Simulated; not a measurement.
## Os (P6_3/mmc, 2 atoms in the cell): free strain along a against strain, fitted and tested on a withheld row

System: Os (P6_3/mmc, 2 atoms in the cell), 2 Os in the cell. From the study “Os (P6_3/mmc, 2 atoms in the cell) under uniaxial strain along c”.

Method: DFT PBEsol, scalar-relativistic, plane waves, PAW; PAW set soft_1. Settings shared by all rows: cutoff 420 eV. Spin-orbit coupling is left out, which can matter for the heavy elements here. The PAW files were made for PBE; the program adapts parts of them to the functional of the run, but their partial waves stay those of PBE, an approximation that was not tested in this session. Only the zone centre was solved, so an instability at another wavevector cannot show here.

Stress is positive in compression; energies are extrapolated to zero smearing, and E0 is that at rest; the edges not held and the atoms are relaxed in each cell; all runs use 18×18×12 k points and Methfessel-Paxton smearing of 0.2 eV.

The table, with one value held back:

| strain (%) | free strain along a (%) |
| --- | --- |
| -4 | 1.116 |
| -3 | 0.807 |
| -2 | ? |
| -1 | 0.248 |
| 0 | 0.000 |
| 1 | -0.222 |
| 2 | -0.420 |
| 3 | -0.600 |
| 4 | -0.770 |

**Question.** Choose a law, fit it, and give the withheld free strain along a (strain = -2 %).

**Law.** A free edge answers a strain in proportion at first, so a cubic holds the ratio and its change. In symbols, y = c0 + c1 x + c2 x² + c3 x³, both in %, with free strain along a in %.

**Fit.** Least squares on 8 rows gives c0 = 0.0029796, c1 = -0.23318, c2 = 0.010764 and c3 = -1.5788e-4.

| strain (%) | computed | fit | computed − fit |
| --- | --- | --- | --- |
| -4 | 1.116 | 1.1180 | -0.0020 |
| -3 | 0.807 | 0.8037 | 0.0033 |
| -1 | 0.248 | 0.2471 | 0.0009 |
| 0 | 0.000 | 0.0030 | -0.0030 |
| 1 | -0.222 | -0.2196 | -0.0024 |
| 2 | -0.420 | -0.4216 | 0.0016 |
| 3 | -0.600 | -0.6039 | 0.0039 |
| 4 | -0.770 | -0.7676 | -0.0024 |

At zero strain the ratio is −c1 = 0.233, the Poisson ratio for this pair of directions.

**Prediction.** At strain = -2 % the law predicts 0.5137 %. The computed value is 0.518 %, 0.0043 above the prediction (0.8 % of it). The row lies between fitted rows, so this is an interpolation. The miss is 1.7 times the rms residual of the fit, 0.0026.

Measured cost of this study's runs, whether or not they are used above (PBEsol, Os, 2 atoms, cutoff 420 eV), all on 4 threads of Arm Neoverse V2, shared host:

| run | k-mesh | runs | wall time |
| --- | --- | --- | --- |
| cell relaxation | 18×18×10 | 1 | 6.8 s |
| cell relaxation | 18×18×12 | 9 | 5.7 to 16 s each |
| DFPT phonons | 18×18×12 | 9 | 19 to 20 s each |

[Hosts, paths, dates, database ids (printed as entryN), source tags and the programs' standing remarks are cut or masked in the printed files.]
